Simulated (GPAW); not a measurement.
## Ga3Sb: what the settings do to the optical spectrum

Settings are changed, step by step, from a base run on Ga3Sb.

Method: DFT, RPBE, plane-wave PAW (GPAW data sets), scalar-relativistic, RPA, optical limit, in GPAW 26.7.0.

This is a report of a sequence of runs, with most program output left out.

**1. Set-up**

It takes space group I4/mmm (No. 139, tetragonal). The conventional cell has a = 4.318 Å, b = 4.318 Å, c = 9.521 Å, α = 90.00°, β = 90.00°, γ = 90.00°. Nearest to Sb lie 12 Ga at 3.05 to 3.21 Å. Nearest to Ga lie 4 Sb at 3.05 Å and 8 Ga at 3.21 Å. Nearest to Ga lie 8 Ga at 3.05 to 3.21 Å and 4 Sb at 3.21 Å. Farther neighbours are not listed.

Structure file:

```
Sb Ga
1.0
    -2.15880    2.15880    4.76048
     2.15880   -2.15880    4.76048
     2.15880    2.15880   -4.76048
Sb Ga
1 3
Direct
  0.00000 0.00000 0.00000
  0.50000 0.50000 0.00000
  0.25000 0.75000 0.50000
  0.75000 0.25000 0.50000
```

**2. Ground state**

First the ground state: is it a metal or has it a gap?

This step: DFT, RPBE, plane-wave PAW (GPAW data sets), scalar-relativistic, ground state (GPAW 26.7.0).

gs.py

```python
from ase import Atoms
from ase.dft.bandgap import bandgap
from gpaw import GPAW, PW, FermiDirac

atoms = Atoms(['Sb', 'Ga', 'Ga', 'Ga'],
              cell=[[-2.158799000000, 2.158799000000, 4.760484000000],
                    [2.158799000000, -2.158799000000, 4.760484000000],
                    [2.158799000000, 2.158799000000, -4.760484000000]],
              scaled_positions=[[0.000000000000, 0.000000000000, 0.000000000000],
                                [0.500000000000, 0.500000000000, 0.000000000000],
                                [0.250000000000, 0.750000000000, 0.500000000000],
                                [0.750000000000, 0.250000000000, 0.500000000000]],
              pbc=[True, True, True])
atoms.calc = GPAW(mode=PW(500), xc='RPBE', kpts={'size': (7, 7, 7), 'gamma': True},
                  occupations=FermiDirac(0.05), maxiter=150, txt='gs.txt')
print('energy (eV)', atoms.get_potential_energy())
print('Fermi level (eV)', atoms.calc.get_fermi_level())
print('valence electrons', atoms.calc.get_number_of_electrons())
print('gap (eV)', bandgap(atoms.calc, output=None)[0])
print('direct gap (eV)', bandgap(atoms.calc, direct=True, output=None)[0])
atoms.calc.write('gs.gpw')
```

Run with:

```
OMP_NUM_THREADS=1 python gs.py
```

Run time: 30 s. Hardware: 1 thread of Intel Xeon Platinum 8488C (Sapphire Rapids), shared host; peak memory 0.21 GiB.

Numbers from this step:

- energy: -11.48 eV
- Fermi energy: 6.265 eV
- electrons: 24

There are states at the Fermi level within the smearing, so the occupations stay smeared and the carriers get a Drude term.

**3. Bands for the response**

The response needs many more empty bands than the density does.

This step: DFT, RPBE, plane-wave PAW (GPAW data sets), scalar-relativistic, bands at fixed density (GPAW 26.7.0).

nscf.py

```python
from ase.dft.bandgap import bandgap
from gpaw import GPAW, FermiDirac

calc = GPAW('gs.gpw').fixed_density(kpts={'size': (10, 10, 10), 'gamma': True}, nbands=61, convergence={'bands': 55},
                                    occupations=FermiDirac(0.05), txt='nscf.txt')
print('gap (eV)', bandgap(calc, output=None)[0])
print('direct gap (eV)', bandgap(calc, direct=True, output=None)[0])
print('top band over the Fermi level (eV)', min(calc.get_eigenvalues(kpt=k)[54] for k in range(len(calc.get_ibz_k_points()))) - calc.get_fermi_level())
calc.write('full.gpw', mode='all')
```

Run with:

```
OMP_NUM_THREADS=1 python nscf.py
```

Run time: 4.9 min. Hardware: 1 thread; peak memory 0.46 GiB.

**4. Dielectric function, RPA**

Local fields let the induced charge screen the field inside the cell, which as a rule lowers ε, most along directions where the density is uneven.

This step: DFT, RPBE, plane-wave PAW (GPAW data sets), scalar-relativistic, RPA, optical limit (GPAW 26.7.0).

df.py

```python
from gpaw.response.df import DielectricFunction

df = DielectricFunction('full.gpw', frequencies={'type': 'nonlinear', 'domega0': 0.03, 'omega2': 8},
                        ecut=30,
                        eta=0.2,
                        nbands=55,
                        rate=0.1,
                        txt='df.txt')
for direction in ['x', 'z']:
    df.get_dielectric_function(xc='RPA', direction=direction, filename=f'df_{direction}.csv')
```

Run with:

```
OMP_NUM_THREADS=1 python df.py
```

The job ended after 71 s (1 thread; peak memory 0.3 GiB).

Sum at mesh points, not converged in k. Table of Im ε by photon energy; read off at these points:

```tsv
photon energy (eV)	E ∥ x	E ∥ z
0.5	241	176
1.0	84.0	57.9
1.5	40.1	35.8
2.0	26.5	24.7
2.5	17.3	13.2
3.0	10.9	9.58
3.5	7.40	6.60
4.0	4.31	4.48
4.5	3.21	3.23
5.0	2.24	2.33
5.5	1.82	1.77
6.0	1.26	1.26
6.5	0.958	1.06
7.0	0.765	0.742
7.5	0.624	0.658
8.0	0.513	0.554
8.5	0.428	0.418
9.0	0.347	0.337
9.5	0.320	0.313
10.0	0.288	0.293
10.5	0.270	0.254
11.0	0.258	0.239
11.5	0.222	0.222
12.0	0.209	0.212
12.5	0.178	0.204
13.0	0.171	0.164
13.5	0.155	0.167
14.0	0.137	0.144
14.5	0.122	0.132
```

**5. Local-field cutoff, 15 eV**

Local fields come from the short-wavelength part of the response; the cutoff sets how many plane waves describe it.

df.py

```python
from gpaw.response.df import DielectricFunction

df = DielectricFunction('full.gpw', frequencies={'type': 'nonlinear', 'domega0': 0.03, 'omega2': 8},
                        ecut=15,
                        eta=0.2,
                        nbands=55,
                        rate=0.1,
                        txt='df.txt')
for direction in ['z']:
    df.get_dielectric_function(xc='RPA', direction=direction, filename=f'df_{direction}.csv')
```

Run with:

```
OMP_NUM_THREADS=1 python df.py
```

Run time: 69 s. Hardware: 1 thread; peak memory 0.29 GiB.

The local-field cutoff is low, so local fields may not be converged.

The runs together. Im ε against photon energy; read off at these points:

```tsv
photon energy (eV)	base run	local-field cutoff, 15 eV
0.5	176	177
1.0	57.9	59.2
1.5	35.8	37.1
2.0	24.7	25.5
2.5	13.2	13.8
3.0	9.58	10.1
3.5	6.60	6.88
4.0	4.48	4.74
4.5	3.23	3.32
5.0	2.33	2.37
5.5	1.77	1.75
6.0	1.26	1.25
6.5	1.06	1.02
7.0	0.742	0.720
7.5	0.658	0.636
8.0	0.554	0.515
8.5	0.418	0.390
9.0	0.337	0.319
9.5	0.313	0.304
10.0	0.293	0.276
10.5	0.254	0.245
11.0	0.239	0.235
11.5	0.222	0.213
12.0	0.212	0.197
12.5	0.204	0.189
13.0	0.164	0.152
13.5	0.167	0.152
14.0	0.144	0.129
14.5	0.132	0.125
```

**6. Broadening, 0.5 eV**

Only the lines' width or shape changes, not the transitions.

df.py

```python
from gpaw.response.df import DielectricFunction

df = DielectricFunction('full.gpw', frequencies={'type': 'nonlinear', 'domega0': 0.03, 'omega2': 8},
                        ecut=30,
                        eta=0.5,
                        nbands=55,
                        rate=0.1,
                        txt='df.txt')
for direction in ['x']:
    df.get_dielectric_function(xc='RPA', direction=direction, filename=f'df_{direction}.csv')
```

Run with:

```
OMP_NUM_THREADS=1 python df.py
```

Wall time 78 s (1 thread); peak memory 0.3 GiB.

The runs together. Im ε against photon energy; read off at these points:

```tsv
photon energy (eV)	base run	broadening, 0.5 eV
0.5	241	191
1.0	84.0	69.0
1.5	40.1	39.0
2.0	26.5	25.9
2.5	17.3	17.5
3.0	10.9	11.8
3.5	7.40	8.14
4.0	4.31	5.47
4.5	3.21	3.91
5.0	2.24	2.86
5.5	1.82	2.19
6.0	1.26	1.65
6.5	0.958	1.28
7.0	0.765	1.02
7.5	0.624	0.828
8.0	0.513	0.680
8.5	0.428	0.566
9.0	0.347	0.478
9.5	0.320	0.421
10.0	0.288	0.375
10.5	0.270	0.340
11.0	0.258	0.312
11.5	0.222	0.280
12.0	0.209	0.252
12.5	0.178	0.225
13.0	0.171	0.207
13.5	0.155	0.188
14.0	0.137	0.168
14.5	0.122	0.152
```

**7. A changed input**

In this try the input is made faulty on purpose, to show what that does.

Edit df.py of step 6 so:

```diff
@@ -4,5 +4,6 @@
                         ecut=30,
-                        eta=0.5,
+                        eta=0.2,
                         nbands=55,
                         rate=0.1,
+                        intraband=False,
                         txt='df.txt')
```

Run with:

```
OMP_NUM_THREADS=1 python df.py
```

The job ended after 62 s (1 thread; peak memory 0.3 GiB).

The run finished. A setting was moved off its sound value on purpose, so it serves as a test and not as the result.

The fault put into the input: the carriers' term left out of a metal.

The cure is to go back to the base run's input.

The runs together. Table of Im ε by photon energy; read off at these points:

```tsv
photon energy (eV)	sound run	this run
0.5	241	121
1.0	84.0	68.1
1.5	40.1	35.3
2.0	26.5	24.5
2.5	17.3	16.2
3.0	10.9	10.3
3.5	7.40	7.02
4.0	4.31	4.06
4.5	3.21	3.03
5.0	2.24	2.11
5.5	1.82	1.72
6.0	1.26	1.19
6.5	0.958	0.900
7.0	0.765	0.718
7.5	0.624	0.586
8.0	0.513	0.481
8.5	0.428	0.402
9.0	0.347	0.325
9.5	0.320	0.301
10.0	0.288	0.272
10.5	0.270	0.256
11.0	0.258	0.246
11.5	0.222	0.211
12.0	0.209	0.200
12.5	0.178	0.170
13.0	0.171	0.164
13.5	0.155	0.148
14.0	0.137	0.131
14.5	0.122	0.117
```

**8. Fewer bands**

Transitions reach only as high as the empty bands summed, and the bands left out also lower the static response.

Edit df.py of step 7 so:

```diff
@@ -5,5 +5,4 @@
                         eta=0.2,
-                        nbands=55,
+                        nbands=26,
                         rate=0.1,
-                        intraband=False,
                         txt='df.txt')
```

Run with:

```
OMP_NUM_THREADS=1 python df.py
```

Run time: 31 s. Hardware: 1 thread; peak memory 0.29 GiB.

The runs together. Table of Im ε by photon energy; read off at these points:

```tsv
photon energy (eV)	base run	fewer bands
0.5	241	240
1.0	84.0	83.8
1.5	40.1	39.9
2.0	26.5	26.4
2.5	17.3	17.2
3.0	10.9	10.9
3.5	7.40	7.44
4.0	4.31	4.34
4.5	3.21	3.24
5.0	2.24	2.27
5.5	1.82	1.85
6.0	1.26	1.29
6.5	0.958	0.982
7.0	0.765	0.787
7.5	0.624	0.645
8.0	0.513	0.532
8.5	0.428	0.445
9.0	0.347	0.362
9.5	0.320	0.334
10.0	0.288	0.304
10.5	0.270	0.285
11.0	0.258	0.275
11.5	0.222	-
12.0	0.209	-
12.5	0.178	-
13.0	0.171	-
13.5	0.155	-
14.0	0.137	-
14.5	0.122	-
```

**9. Summary of results**

The carriers' damping of 0.1 eV is typed, not computed; it shapes the response at the lowest energies. Spin-orbit coupling is left out although heavy atoms are present. GPAW's carrier term has the form −ωp²/(ω + i·rate)², which damps like twice the rate and fails at low energy, so the curves leave the lowest energies out. In the base run the sum runs over mesh points 0.21 Å⁻¹ apart with no interpolation, so peaks are partly noise of the mesh, and the Drude plasma energy, a sum over the Fermi surface, isn't converged.

[Machine, clock and banner lines and Python warnings are left out of the logs.]

[Logs are printed without paths, hosts, clocks, repeated set-up lines and the standing remarks that a program may print on its own settings, such as how far it seeks lower states.]

[Hosts, paths, dates, database ids (printed as entryN), source tags and the programs' standing remarks are cut or masked in the printed files.]
